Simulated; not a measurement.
## SiC (Moissanite 3C, F-43m): mode 4 T2 against carriers, fitted and tested on a withheld row

System: SiC (Moissanite 3C, F-43m), 1 C and 1 Si in the cell. Cell as run: a = 3.061, b = 3.061, c = 3.061 Å, angles 60.0, 60.0, 60.0°, 2 atoms. From the study “SiC (Moissanite 3C, F-43m): zone-centre modes against carrier density”.

Method: DFT LDA, scalar-relativistic, plane waves, PAW; PAW set soft_1. Settings shared by all rows: cutoff 420 eV. At 2 and 10 × 10²⁰ cm⁻³ the coarser mesh moves the optical modes by up to 0.02 cm⁻¹, a measure of the error left by the mesh there. The response is adiabatic: the carriers follow the ions at once. Where they cannot, as for a zone-centre mode faster than their scattering, measured shifts differ, and line shapes are not given here. The background stands for dopants without their size, scattering or local bonds, and the cell is that of the neutral crystal, although carriers also change the volume at rest, which would shift the modes as well. In a polar crystal the carriers also screen the field of the longitudinal modes, often the largest effect; only modes without that field are treated here.

Electrons count positive and holes negative; without the LO-TO term; modes are tracked from the neutral crystal by their patterns, and those within 0.3 cm⁻¹ of each other stand once; the cell of the neutral crystal is kept and the atoms are relaxed where symmetry leaves them free; all runs use 36×36×36 k points and Fermi-Dirac smearing of 0.03 eV.

Computed values, one withheld:

| carriers (10²⁰ cm⁻³) | mode 4 T2 (cm⁻¹) |
| --- | --- |
| 0 | 797.81 |
| 1 | 797.60 |
| 2 | 797.39 |
| 4 | 796.98 |
| 6 | ? |
| 10 | 795.70 |
| 15 | 794.62 |

**Question.** Fit the rows given and predict the mode 4 T2 at carriers = 6 10²⁰ cm⁻³.

**Law.** No simple law fixes the shift; it is smooth in the density once the band edge is well sampled, so an empirical parabola is fitted to the doped rows. In symbols, ω = c0 + c1 x + c2 x², x in 10²⁰ cm⁻³, with mode 4 T2 in cm⁻¹.

**Fit.** Least squares on 5 rows gives c0 = 797.807, c1 = -0.20622 and c2 = -4.1996e-4.

```
carriers (10²⁰ cm⁻³)  computed      fit  computed − fit
                   1    797.60  797.600           0.000
                   2    797.39  797.393          -0.003
                   4    796.98  796.975           0.005
                  10    795.70  795.703          -0.003
                  15    794.62  794.619           0.001
```

At x = 4 the slope c1 + 2 c2 x is -0.21 cm⁻¹ for each 10²⁰ cm⁻³.

**Prediction.** At carriers = 6 10²⁰ cm⁻³ the law predicts 796.555 cm⁻¹. The computed value is 796.56 cm⁻¹, within one unit of its last digit of the prediction. The row lies between fitted rows, so this is an interpolation. The miss is of the size of the rounding of the printed values.

Wall times in the study that this comes from, which may hold more runs than are used here (LDA, SiC, 2 atoms, cutoff 420 eV), all on 8 threads of Arm Neoverse V1, shared host:

| run | charge | k-mesh | runs | wall time |
| --- | --- | --- | --- | --- |
| cell relaxation | 0 | 10×10×10 to 12×12×12 | 2 | 1.3 to 1.4 s each |
| SCF | -0.030424 to 0 | 36×36×36 | 7 | 4 to 4.4 s each |
| DFPT phonons | -0.030424 to 0 | 29×29×29 to 36×36×36 | 9 | 16 to 30 s each |

[Logs are printed without paths, hosts, clocks, repeated set-up lines and the standing remarks that a program may print on its own settings, such as how far it seeks lower states.]

[Hosts, paths, dates, database ids (printed as entryN), source tags and the programs' standing remarks are cut or masked in the printed files.]
